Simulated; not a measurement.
# The self-interstitial Mg_i (8-fold void) in MgS (Fm-3m) at charge +2, part 2 of 2

Aim: the structure, spin and electronic states of Mg_i (8-fold void) in MgS (Fm-3m) with charge +2. The model is a cell of 54 host atoms with 1 Mg put in.

Plane-wave PAW DFT, PBEsol; relaxation and single points of a defect supercell at fixed charge in a uniform background.

So far: The starting structure; Relaxation, PBEsol.

## Step 3: Single point on the relaxed structure

Level of this step: plane-wave PAW DFT, PBEsol; single point of a charged defect supercell on the structure relaxed with PBEsol.

Defect states can disperse in a cell of this size, so the energy is taken again at a 2×2×2 shifted mesh, on the relaxed structure. This run also reports how far each state near the gap is spread.

The sampling is now a 2×2×2 shifted mesh.

The input, qp2.point/input.yaml:

```yaml
crystal:
  checkpoint: "../qp2.relax.run"
  host: checkpoint
total_charge: 2
basis:
  ecutwfc: 420
  xc_grid: 2
hamiltonian:
  xc: pbesol
kpoints:
  mp_grid: { grid: [2, 2, 2], shift: [0.5, 0.5, 0.5] }
scf:
  occupations: { method: fermi_dirac, width: 0.01 }
  max_iter: 100
output:
  forces: true
  eigenvalues: true
  charged_corrections:
    epsilon: 5.53
    static_epsilon: 14.81
    defect_position: [0.25, 0.25, 0.916667]
  eigenstates: { localisation: true }
  populations: true
checkpoint:
  read: "../qp2.relax.run"
  write: "../qp2.point.run"
  compress: false
  write_wavefunctions: false
  write_every: 100000
```

Command:

```console
dft run input.yaml --threads 4 --pin off --max-ram 7536MiB --backend cpu --events-out ev --progress --plain --runs-dir out
```

Numbers of over 12 decimals in the logs are rounded to 6 here.

The program printed:

```text
[...]
crystal.checkpoint: the structure is that of <dir>, a `relax` run, at its step 7: its result, under pbesol at a charge of 2 e; 55 atoms read, 0 with a starting moment; crystal.structure_sha256 for this input is
[...]
Crystal: 55 atoms, lattice volume = 939.229 Å³
Basis set: ecut = 420 eV, 18197 PW (Γ), exchange–correlation on 150×150×150 points (8 copies of the dense FFT grid, shifted against one another)
Bands: 275, of which v1, the nominal top of the filled ones, is band 220 counted from 1 (219 counted from 0)
Symmetry: 1 space group operations
[...]
k-points: 4 of 8 (time reversal used)
[...]
iter 1 solved again at ethr=2.16e-5 eV; its pass at ethr=3.10e-3 eV (dr2=9.51e-2 eV) is discarded
[...]
SCF iter   6: F=-77524.089577 eV  HF=-77524.089577 eV  |F-HF|=3.17e-9  |Δ(HF+E_count)|=   1.21e-7  Δρ=2.48e-6  dr2=4.25e-8  ethr=2.27e-11  ⟨swp⟩=13.0  Hψ=6749  notcnv=0
SCF 1 converged in 6 iterations: F = -77524.089577 eV  dr2 = 4.25e-8
[...]
SCF converged after 6 iterations
Free energy (F): -77524.089577 eV
[...]
Internal energy: -77524.089577 eV  (E = F + TS)
E sigma→0 (E₀):  -77524.089577 eV
Fermi energy:    8.026139 eV
[...]
--- Forces (eV/Å), atoms counted from 1 ---
  atom   1  Mg     0.00092682     0.00136576     0.01071424
  atom   2  S      0.03993717     0.04032660    -0.06198571
  [... 3 atoms left out ...]
  atom   6  S     -0.01286625    -0.01268952    -0.01627736
  atom   7  Mg    -0.01195667     0.00955387     0.01629852
  [... 4 atoms left out ...]
  atom  12  S      0.05170103    -0.07003295     0.04833976
  [... 6 atoms left out ...]
  atom  19  Mg     0.01141768    -0.00989526     0.01680485
  [... 4 atoms left out ...]
  atom  24  S     -0.07036857     0.05202605     0.04820709
  atom  25  Mg    -0.02879361    -0.02743576    -0.02193602
  [... 3 atoms left out ...]
  atom  29  Mg     0.01773545     0.01595744    -0.01299549
  [... 5 atoms left out ...]
  atom  35  Mg     0.00067300     0.00782469    -0.01081194
  [... 19 atoms left out ...]
  atom  55  Mg    -0.00642902    -0.00748889    -0.01403670
  max |Σ_I F_I| component: 1.15e-6 eV/Å
--- Charged-cell corrections in eV (Makov–Payne, q = +2.000 e, ε = 5.530 of the electrons, 14.810 with the ions) ---
[...]
E_corr1          = +1.535934  (monopole, q²α_M/2εL)
  F Makov-Payne    = n/a  (the rows are of the electrons' constant alone; dft place-levels tells what screens the charge)
[...]
--- Band table (eV) ---
[...]
[... further k-points left out ...]
--- Löwdin populations: 55 sites ---
  site symbol       q [e]
     0     Mg      8.5523
     1      S      7.2339
  [... 3 atoms left out ...]
     5      S      7.2332
     6     Mg      8.5791
  [... 4 atoms left out ...]
    11      S      7.2340
  [... 6 atoms left out ...]
    18     Mg      8.5792
  [... 4 atoms left out ...]
    23      S      7.2340
    24     Mg      8.5783
  [... 3 atoms left out ...]
    28     Mg      8.5791
  [... 5 atoms left out ...]
    34     Mg      8.5524
  [... 19 atoms left out ...]
    54     Mg      8.6472
  spilling = 0.009544 (of n_electrons = 440.000000)
```

Run time: 81 s. Hardware: 4 threads of Arm Neoverse V1, shared host; peak memory 4.5 GiB.

Under PBEsol at a 2×2×2 shifted mesh the largest force component on this structure is 0.07 eV/Å.

States next to the filling edge at the first k-point, on the run's own zero (eigenstates.tsv). The participation number counts the atoms that a state is spread over, of 55; bands count from 0.

```tsv
spin	band	energy (eV)	occupation	participation	largest share on	share
both	214	6.178	2.00	22.9	S26	0.11
both	215	6.196	2.00	28.7	S22	0.05
both	216	6.302	2.00	31.0	S16	0.06
both	217	6.302	2.00	31.0	S54	0.06
both	218	6.569	2.00	32.5	S4	0.05
both	219	6.569	2.00	32.5	S18	0.05
both	220	9.892	0.00	20.3	Mg19	0.12
both	221	9.894	0.00	21.2	Mg29	0.14
both	222	9.901	0.00	18.0	Mg25	0.17
both	223	10.438	0.00	39.1	Mg51	0.07
both	224	10.459	0.00	37.3	Mg3	0.06
```

Under PBEsol at the first k-point of a 2×2×2 shifted mesh, the highest filled state is spread over 33 of 55 atoms, and the lowest empty one, 3.32 eV above it, is spread over 20 of 55 atoms.

Valence electrons by atom (Löwdin), nearest atoms first, with the excess over far atoms of the same element, which can also hold differences between inequivalent host sites (the log counts sites from 0):

```tsv
atom	distance from the centre (Å)	electrons	excess
Mg55	0.01	8.647	0.094
S12	2.29	7.234	-0.035
S24	2.29	7.234	-0.035
S2	2.29	7.234	-0.036
S6	2.31	7.233	-0.036
Mg25	2.69	8.578	0.025
Mg29	2.70	8.579	0.026
Mg7	2.70	8.579	0.026
```

From the caveats of place-levels on the PBEsol run of this state at a 2×2×2 shifted mesh, each cut to its opening words:

- charge +2: how wide its charge is, is not read beside other atoms or cores, and a band state would take no correction
- charge +2: its displacements don't fall off away from the defect: farther atoms stand 0.032 Å off the host's places

## Step 4: What came out

```
charge                                                                 : +2
total moment                                                           : none, the run has no spin polarisation
energy gained in the first finished relaxation of this state as set up : 4.25 eV, from the start as set up
largest displacement from the places given at the start                : 0.45 Å
neighbours of Mg55                                                     : S 2.29, S 2.29, S 2.30, S 2.30, Mg 2.69, Mg 2.69, Mg 2.69, Mg 2.70 Å
highest filled state at the first k-point                              : spread over 33 of 55 atoms
lowest empty state at the first k-point                                : 3.32 eV above it, spread over 20 of 55 atoms
```

**Reading.** At charge +2 the cell relaxes by 4.25 eV from its start (a figure that depends in part on that start) in its first finished relaxation; after the last one (PBEsol) atoms stand up to 0.45 Å from the places given at the start; at the first k-point the highest filled state is spread over 33 of 55 atoms and the lowest empty one lies 3.32 eV above it. place-levels (PBEsol) holds charge +2 at 0 μB, and puts (+2/+1) at 2.50 eV above the valence top, with a gap of 2.73 eV. The energy fell by 4.248 eV from the randomly displaced start; against the sites as typed, Mg29 ends farthest off, by 0.45 Å, once the mean shift is taken out. Against a neutral run at the same places, place-levels reads the difference in charge as wide (2.50 Å where it is widest against the cell, wide from 1.55 Å); the carrier so read can be that of either run. Keep in mind: PBEsol makes the gap too small and tends to spread out bound carriers.

[Logs are printed without paths, hosts, clocks, repeated set-up lines and the standing remarks that a program may print on its own settings, such as how far it seeks lower states.]

[Hosts, paths, dates, database ids (printed as entryN), source tags and the programs' standing remarks are cut or masked in the printed files.]

[A defect's name tells the site on which it was built; relaxed atoms can leave that site.]

[For some hosts the program warned that the k-mesh of the response run may be too coarse for force constants and the static dielectric constant; such warnings are not shown here.]
